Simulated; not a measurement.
**Be3N2 (P6_3/mmc):V_N (site 1), thermodynamic levels from a 120-atom cell**

Charge states of V_N (site 1) in Be3N2 (P6_3/mmc), set against the band edges. Model: a cell of 120 host atoms with 1 N taken out.

Program: an electronic-structure code. Level of theory: place-levels on PBEsol runs: charge-transition levels and formation energies with image-charge correction and potential alignment at the atomic sites. Results are calculated unless marked as measured.

Most raw output is cut from this account.

## Step 1: Starting point

The cell holds 119 atoms: 72 Be and 47 N. Cell: a = 9.829 Å, b = 9.829 Å, c = 9.710 Å, α = 90.0°, β = 90.0°, γ = 120.0°. It derives from Be3N2 (space group P6_3/mmc). Nearest the centre at fractional (0.500, 0.500, 0.500): Be42 at 1.81 Å, Be95 at 1.81 Å, Be94 at 1.81 Å, Be70 at 1.81 Å, Be101 at 1.81 Å, Be6 at 1.81 Å, Be103 at 2.43 Å, Be106 at 2.43 Å.

Known beforehand: the electronic dielectric constant, (4.54, 4.54, 5.47), and the static one, (11.71, 11.71, 32.82), from a response run on this crystal (DFPT, PBEsol) at that run's own cell.

The cell's shortest repeat is 9.7 Å.

## Step 2: The runs of each charge state

Levels follow from differences of total energies between charge states, each relaxed by itself.

Random displacements of about 0.05 Å break the site symmetry at the start, so that the relaxation can reach a distorted minimum if there is one. Forces are taken at one point at (¼, ¼, ¼). The cell holds 1 electron fewer than the neutral one, with a uniform background that keeps it neutral on the whole.

The sampling was tested on the host first: at the k-points planned (1x1x1 shifted 0.25 0.25 0.25) its energy lies -0.001 eV an atom from the dense-mesh value, under the bound of 0.02 eV set for this test; that bounds the host's error, not the defect's.

One state's input; the others differ in charge, spin, start and seed, and in occupations where the table says so.

File qp1.relax/input.yaml:

```yaml
crystal:
  lattice:
    - [4.25594168, 2.45716908, 0.0]
    - [-4.25594168, 2.45716908, 0.0]
    - [0.0, 0.0, 9.71005664]
  atoms:
    - { symbol: Be, position: [0.0, 0.66666667, 0.07824696] }
    - { symbol: Be, position: [0.33333333, 0.33333333, 0.07824696] }
    - { symbol: Be, position: [0.66666667, 0.0, 0.07824696] }
    - { symbol: Be, position: [0.0, 0.33333333, 0.57824696] }
    - { symbol: Be, position: [0.33333333, 0.0, 0.57824696] }
    - { symbol: Be, position: [0.66666667, 0.66666667, 0.57824696] }
    - { symbol: Be, position: [0.0, 0.33333333, 0.92175304] }
    - { symbol: Be, position: [0.33333333, 0.0, 0.92175304] }
    - { symbol: Be, position: [0.66666667, 0.66666667, 0.92175304] }
    - { symbol: Be, position: [0.0, 0.66666667, 0.42175304] }
    - { symbol: Be, position: [0.33333333, 0.33333333, 0.42175304] }
    - { symbol: Be, position: [0.66666667, 0.0, 0.42175304] }
    - { symbol: Be, position: [0.0, 0.0, 0.25] }
    - { symbol: Be, position: [0.33333333, 0.66666667, 0.25] }
    - { symbol: Be, position: [0.66666667, 0.33333333, 0.25] }
    - { symbol: Be, position: [0.0, 0.0, 0.75] }
    - { symbol: Be, position: [0.33333333, 0.66666667, 0.75] }
    - { symbol: Be, position: [0.66666667, 0.33333333, 0.75] }
    - { symbol: "N", position: [0.0, 0.0, 0.0] }
    - { symbol: "N", position: [0.33333333, 0.66666667, 0.0] }
    - { symbol: "N", position: [0.66666667, 0.33333333, 0.0] }
    - { symbol: "N", position: [0.0, 0.0, 0.5] }
    - { symbol: "N", position: [0.33333333, 0.66666667, 0.5] }
    - { symbol: "N", position: [0.66666667, 0.33333333, 0.5] }
    - { symbol: "N", position: [0.0, 0.66666667, 0.25] }
    - { symbol: "N", position: [0.33333333, 0.33333333, 0.25] }
    - { symbol: "N", position: [0.66666667, 0.0, 0.25] }
    - { symbol: "N", position: [0.0, 0.33333333, 0.75] }
    - { symbol: "N", position: [0.33333333, 0.0, 0.75] }
    - { symbol: "N", position: [0.66666667, 0.66666667, 0.75] }
  supercell: [2, 2, 1]
  defects: [{ vacancy: 111 }]
total_charge: 1
basis:
  ecutwfc: 420
  xc_grid: 2
hamiltonian:
  xc: pbesol
kpoints:
  mp_grid: { grid: [1, 1, 1], shift: [0.25, 0.25, 0.25] }
scf:
  occupations: { method: fixed }
  max_iter: 100
output:
  forces: true
  charged_corrections:
    epsilon: [4.54, 4.54, 5.47]
    static_epsilon: [11.71, 11.71, 32.82]
relax:
  f_tol: 0.02
  max_steps: 80
  random_displacement: { amplitude: 0.05, seed: 2717 }
checkpoint:
  write: "../qp1.relax.run"
  compress: false
  write_wavefunctions: true
  write_every: 100000
```

On the command line:

```console
$ dft run input.yaml --threads 4 --pin off --max-ram 7536MiB --backend cpu --events-out ev --progress --plain --runs-dir out
```

Defect states can disperse in a cell of this size, so the energy is taken again at a 2×2×2 shifted mesh, on the relaxed structure.

The run of this state that the levels use, under PBEsol:

File qp1.point/input.yaml:

```yaml
crystal:
  checkpoint: "../qp1.relax.run"
  host: checkpoint
total_charge: 1
basis:
  ecutwfc: 420
  xc_grid: 2
hamiltonian:
  xc: pbesol
kpoints:
  mp_grid: { grid: [2, 2, 2], shift: [0.5, 0.5, 0.5] }
scf:
  occupations: { method: fermi_dirac, width: 0.01 }
  max_iter: 100
output:
  forces: true
  eigenvalues: true
  charged_corrections:
    epsilon: [4.54, 4.54, 5.47]
    static_epsilon: [11.71, 11.71, 32.82]
    defect_position: [0.5, 0.5, 0.5]
  eigenstates: { localisation: true }
  populations: true
  band_densities: [{ bands: [v1, v1] }, { bands: [c1, c1] }]
  write_density: true
  write_potential: true
  volumetric_format: npy
checkpoint:
  read: "../qp1.relax.run"
  write: "../qp1.point.run"
  compress: false
  write_wavefunctions: false
  write_every: 100000
```

Relaxations under PBEsol at one point at (¼, ¼, ¼); times on 4 threads of Arm Neoverse V1, shared host:

| charge | moment (μB) | occupations | outcome | steps | largest displacement against the far atoms (Å) | time |
| --- | --- | --- | --- | --- | --- | --- |
| 0 | 1 | fixed | converged | 12 | 0.14 | 5.7 min |
| +1 | 0 | fixed | converged | 6 | 0.13 | 82 s |
| +2 | 1 | fixed | converged | 6 | 0.24 | 3.2 min |
| +3 | 0 | fixed | converged | 7 | 0.37 | 1.7 min |

Single points under PBEsol at a 2×2×2 shifted mesh; times on 4 threads of Arm Neoverse V1, shared host:

| charge | moment (μB) | occupations | outcome | time |
| --- | --- | --- | --- | --- |
| 0 | 1 | fermi-dirac | converged | 4.5 min |
| +1 | 0 | fermi-dirac | converged | 2.4 min |
| +2 | 1 | fermi-dirac | converged | 5 min |
| +3 | 0 | fermi-dirac | converged | 2 min |

Distances (Å) from the ideal centre to the nearest atoms after relaxation with PBEsol:

| charge | moment (μB) | 1. | 2. | 3. | 4. | 5. | 6. |
| --- | --- | --- | --- | --- | --- | --- | --- |
| 0 | 1 | Be 1.85 | Be 1.85 | Be 1.85 | Be 1.85 | Be 1.91 | Be 1.92 |
| +1 | 0 | Be 1.93 | Be 1.93 | Be 1.93 | Be 1.93 | Be 1.93 | Be 1.93 |
| +2 | 1 | Be 2.04 | Be 2.04 | Be 2.04 | Be 2.04 | Be 2.04 | Be 2.04 |
| +3 | 0 | Be 2.17 | Be 2.17 | Be 2.17 | Be 2.17 | Be 2.17 | Be 2.17 |

## Step 3: Levels against the band edges, PBEsol

A charged cell interacts with its images and the background, and its potential has another zero than the host's. place-levels removes the first by a point-charge model, screened by the static dielectric constant since the ions have relaxed around the charge, and the second by comparing potentials at atoms far from the defect.

The host is a run of the defect-free crystal in the same cutoffs, grids and k-points, so that basis and sampling errors cancel in part in the differences. Its band edges come from a run of the primitive cell that searches the zone for them. The host is run in a cell of 30 atoms on a matching mesh. Chemical potentials are energies per atom of N (N2 molecule), run with the same functional and cutoff.

File levels.point.yaml:

```yaml
host:
  run: host.point.run
  levels_from: { run: edges.point.run }
states: [q0_M1.point.run, qp1.point.run, qp2_M1.point.run, qp3.point.run]
geometry_from:
  q0_M1.point.run: q0_M1.relax.run
  qp1.point.run: qp1.relax.run
  qp2_M1.point.run: qp2_M1.relax.run
  qp3.point.run: qp3.relax.run
  host.point.run: host.relax.run
chemical_potentials:
  "N":
    energy: -378.471758
    dataset: "<sha256 of the dataset>"
epsilon: [4.54, 4.54, 5.47]
static_epsilon: [11.71, 11.71, 32.82]
vertical:
  - { from: qp1.point.run, to: qp1.point_neutral.run }
  - { from: qp2_M1.point.run, to: qp2_M1.point_neutral.run }
  - { from: qp3.point.run, to: qp3.point_neutral.run }
```

On the command line:

```console
$ dft place-levels levels.point.yaml -- --threads 4 --pin off --max-ram 7536MiB
```

It took 0.69 s on 4 threads of Arm Neoverse V1, shared host.

Under PBEsol the gap is 3.25 eV, (+3/+2) 0.46, (+2/+1) 0.34, (+1/0) 3.34 (outside the gap) eV; the steps are inverted, so the lowest state changes at (+3/+1) 0.40 eV.

Levels between the charges placed, in eV above the valence top:

|  | gap (eV) | (+3/+2) | (+2/+1) | (+1/0) |
| --- | --- | --- | --- | --- |
| PBEsol | 3.25 | 0.46 | 0.34 | 3.34 |

Corrections by state:

| charge | moment (μB) | image terms and alignment (eV) | band filling (eV) | ε used | over the lowest of its charge, as the program ranks them, band filling apart (eV) |
| --- | --- | --- | --- | --- | --- |
| +3 | 0.0 | 0.609 | - | principal values (11.71, 11.71, 32.82) | 0.000 |
| +2 | 1.0 | 0.214 | - | principal values (11.71, 11.71, 32.82) | 0.000 |
| +1 | 0.0 | 0.002 | - | principal values (11.71, 11.71, 32.82) | 0.000 |
| 0 | 1.0 | 0.000 | - | - | 0.000 |

The charged structures listed were also run neutral, and place-levels reads from each pair, by the potential or the spins, how wide the charge is by which they differ; that can be the carrier of either run.

| charge | rms radius (Å) | spread where it is widest against the cell (Å) | wide from (Å) | reading |
| --- | --- | --- | --- | --- |
| +3 | 3.3 | 1.86 | 1.47 | wide |
| +2 | 3.6 | 2.03 | 1.47 | wide |
| +1 | 4.0 | 2.35 | 1.47 | wide |

The neutral runs of these pairs need not share the spin of the lowest neutral state, and very wide values only mean spread over the cell.

From the program's caveats on the states, each cut to its opening words:

- charge +3: it parts from the run at its places by a charge that spreads by about 1.9 Å along one vector (1.5 Å or more is wide), by its potential at epsilon [4.54, 4.54, [...]
- charge +3: its alignment with the host at atomic sites is doubtful: the mean over the far sites moves by +0.0844 eV from their farther parts to their nearer, more than [...]
- charge +2 (1 μB): it parts from the run at its places by a charge that spreads by about 2 Å along one vector (1.5 Å or more is wide), by its potential at epsilon [4.54, 4.54, [...]
- charge +2 (1 μB): its alignment with the host at atomic sites is doubtful: the mean over the far sites moves by +0.0514 eV from their farther parts to their nearer, more than [...]
- charge +1: it parts from the run at its places by a charge that spreads by about 2.4 Å along one vector (1.5 Å or more is wide), by its potential at epsilon [4.54, 4.54, [...]
- charge 0 (1 μB): its displacements don't fall off away from the defect: farther atoms stand 0.014 Å off the host's places

The host's formation energy from the elements is -1.122 eV per atom; it sets how far the chemical potentials can move.

Limit set by the element alone; other compounds of these elements are not counted. Chemical potentials from the elements' reference states: Be 0.00 eV, N -2.81 eV. Formation energy by charge state (Be-rich; gap 3.25 eV):

| charge | at valence top (eV) | at conduction bottom (eV) | correction included (eV) |
| --- | --- | --- | --- |
| +3 | -0.94 | 8.80 | 0.61 |
| +2 | -0.48 | 6.01 | 0.21 |
| +1 | -0.14 | 3.11 | 0.00 |
| 0 | 3.20 | 3.20 | 0.00 |

Fermi level (eV), lowest formation energy (eV) and a bar from the least value:
```
     0.00      -0.94 
     0.29      -0.06 #######
     0.59       0.45 ##########
     0.88       0.75 ############
     1.18       1.04 ###############
     1.47       1.34 #################
     1.77       1.63 ###################
     2.07       1.93 #####################
     2.36       2.22 #######################
     2.66       2.52 ##########################
     2.95       2.81 ############################
     3.25       3.11 ##############################
```

Limit set by the element alone; other compounds of these elements are not counted. Chemical potentials from the elements' reference states: N 0.00 eV, Be -1.87 eV. Formation energies (N-rich), with the Fermi level at the valence top and at the conduction bottom (gap 3.25 eV):

| charge | at valence top (eV) | at conduction bottom (eV) | correction included (eV) |
| --- | --- | --- | --- |
| +3 | 1.87 | 11.61 | 0.61 |
| +2 | 2.32 | 8.82 | 0.21 |
| +1 | 2.67 | 5.91 | 0.00 |
| 0 | 6.01 | 6.01 | 0.00 |

Fermi level (eV), lowest formation energy (eV) and a bar from the least value:
```
     0.00       1.87 
     0.29       2.75 #######
     0.59       3.26 ##########
     0.88       3.55 ############
     1.18       3.85 ###############
     1.47       4.14 #################
     1.77       4.44 ###################
     2.07       4.73 #####################
     2.36       5.03 #######################
     2.66       5.32 ##########################
     2.95       5.62 ############################
     3.25       5.91 ##############################
```

## Step 4: Effect of the sampling

The relaxations' own energies give the levels at their sampling, for comparison.

File levels.relax_mesh.yaml:

```yaml
host:
  run: host.relax.run
  levels_from: { run: edges.relax.run }
states: [q0_M1.relax.run, qp1.relax.run, qp2_M1.relax.run, qp3.relax.run]
chemical_potentials:
  "N":
    energy: -378.471758
    dataset: "<sha256 of the dataset>"
```

On the command line:

```console
$ dft place-levels levels.relax_mesh.yaml -- --threads 4 --pin off --max-ram 7536MiB
```

The job ended after 0.23 s (4 threads).

Levels between neighbouring charges, in eV above the valence top:

|  | gap (eV) | (+3/+2) | (+2/+1) | (+1/0) |
| --- | --- | --- | --- | --- |
| one point at (¼, ¼, ¼) | 3.25 | 0.50 | 0.38 | 3.27 |
| a 2×2×2 shifted mesh | 3.25 | 0.46 | 0.34 | 3.34 |

Going from one point at (¼, ¼, ¼) to a 2×2×2 shifted mesh moves the levels that carry no band-filling term by up to 0.08 eV and formation energies against the elements by up to 0.05 eV.

## Step 5: place-levels, r2SCAN

r2SCAN on the same structure is run to see how far the result rests on the functional, though not on the errors that semilocal functionals share; the sampling changes too, to one point at (¼, ¼, ¼), so differences hold both changes.

File qp1.r2scan/input.yaml:

```yaml
crystal:
  checkpoint: "../qp1.relax.run"
  host: checkpoint
total_charge: 1
basis:
  ecutwfc: 500
  xc_grid: 2
hamiltonian:
  xc: r2scan
kpoints:
  mp_grid: { grid: [1, 1, 1], shift: [0.25, 0.25, 0.25] }
scf:
  occupations: { method: fermi_dirac, width: 0.01 }
  max_iter: 100
output:
  forces: true
  eigenvalues: true
  charged_corrections:
    epsilon: [4.54, 4.54, 5.47]
    static_epsilon: [11.71, 11.71, 32.82]
    defect_position: [0.5, 0.5, 0.5]
checkpoint:
  write: "../qp1.r2scan.run"
  compress: false
  write_wavefunctions: false
  write_every: 100000
```

Wall time 35 s (4 threads); peak memory 2.1 GiB; 2.2 min of CPU time.

File levels.r2scan.yaml:

```yaml
host:
  run: host.r2scan.run
  levels_from: { run: edges.r2scan.run }
states: [q0_M1.r2scan.run, qp1.r2scan.run, qp2_M1.r2scan.run, qp3.r2scan.run]
geometry_from:
  q0_M1.r2scan.run: q0_M1.relax.run
  qp1.r2scan.run: qp1.relax.run
  qp2_M1.r2scan.run: qp2_M1.relax.run
  qp3.r2scan.run: qp3.relax.run
  host.r2scan.run: host.relax.run
chemical_potentials:
  "N":
    energy: -384.812052
    dataset: "<sha256 of the dataset>"
```

On the command line:

```console
$ dft place-levels levels.r2scan.yaml -- --threads 4 --pin off --max-ram 7536MiB
```

It took 0.37 s on 4 threads.

Under r2SCAN the gap is 4.03 eV, (+3/+2) 0.68, (+2/+1) 0.74, (+1/0) 3.58 eV.

## Step 6: What a wrong or other choice does

The levels are placed again with one choice changed, to see how much they rest on it.

levels.try0.yaml is levels.point.yaml with these lines changed:

```diff
-epsilon: [4.54, 4.54, 5.47]
-static_epsilon: [11.71, 11.71, 32.82]
+epsilon: 6.43
+static_epsilon: 21.96
```

On the command line:

```console
$ dft place-levels levels.try0.yaml -- --threads 4 --pin off --max-ram 7536MiB
```

The job ended after 0.67 s (4 threads of Arm Neoverse V1, shared host).

The change: single dielectric constants in place of the tensors, a third over their means.

Levels in eV above the valence top; the changed ones are not the defect's:

|  | gap (eV) | (+3/+2) | (+2/+1) | (+1/0) |
| --- | --- | --- | --- | --- |
| changed | 3.25 | 0.48 | 0.37 | 3.35 |
| as set up | 3.25 | 0.46 | 0.34 | 3.34 |

The largest shift is 0.03 eV.

## Step 7: Side by side

Levels between neighbouring charges, in eV above each run's own valence top:

|  | gap (eV) | (+3/+2) | (+2/+1) | (+1/0) | CPU time a state at this stage (restarts are quicker than cold starts) |
| --- | --- | --- | --- | --- | --- |
| PBEsol, 2×2×2 shifted mesh | 3.25 | 0.46 | 0.34 | 3.34 | 13 min |
| r2SCAN on PBEsol structures, (¼, ¼, ¼) | 4.03 | 0.68 | 0.74 | 3.58 | 4.8 min |

## Step 8: Results

| Item | Value |
| --- | --- |
| gap of the host | 3.25 eV (PBEsol) |
| level (plus 3/plus 2) | 0.46 eV above the valence top, not a change between lowest states |
| level (plus 2/plus 1) | 0.34 eV above the valence top, not a change between lowest states |
| level (plus 1/0) | 3.34 eV above the valence top, past the conduction bottom |
| level (plus 3/plus 1) | 0.40 eV above the valence top |
| lowest of the charges placed, just above the valence top (0.02 eV) | +3 |
| lowest of the charges placed, just below the conduction bottom (0.02 eV) | +1 |
| lowest formation energy at mid-gap of the charges run, Be-rich | 1.48 eV |
| lowest formation energy at mid-gap of the charges run, N-rich | 4.29 eV |

**Reading.** Of the charges placed (0, +1, +2 and +3), the lowest changes at 0.40 eV (+3/+1) above the valence top, in a gap of 3.25 eV. (+3/+1) passes over charge +2, which lies 0.06 eV above the two there; a lower structure or spin state of it, if missed, would change that. (+1/0) lies 0.10 eV from a band edge, less than the doubt on such levels. Charges above +3 and below 0 were not placed, so these runs say nothing of levels that involve them. States placed: +3 at 0 μB; +2 at 1 μB; +1 at 0 μB; 0 at 1 μB. Other spin states or structures, where not listed, weren't placed. Going from one point at (¼, ¼, ¼) to a 2×2×2 shifted mesh moves the levels that carry no band-filling term by up to 0.08 eV and formation energies against the elements by up to 0.05 eV. The program doubts the alignment of potentials for at least one state, a sign that the cell is small. What this leaves open: PBEsol makes the gap too small and tends to spread out bound carriers; where a gas molecule sets a chemical potential or the host's formation energy, its binding is uncorrected; force components of up to 0.11 eV/Å remain in a run at the final settings.

[Logs are printed without paths, hosts, clocks, repeated set-up lines and the standing remarks that a program may print on its own settings, such as how far it seeks lower states.]

[Hosts, paths, dates, database ids (printed as entryN), source tags and the programs' standing remarks are cut or masked in the printed files.]

[Where a table of states has a column of steps, it counts the stored structures, which are thinned; the runs took as many ionic steps or more.]

[A defect's name tells the site on which it was built; relaxed atoms can leave that site.]

[For some hosts the program warned that the k-mesh of the response run may be too coarse for force constants and the static dielectric constant; such warnings are not shown here.]
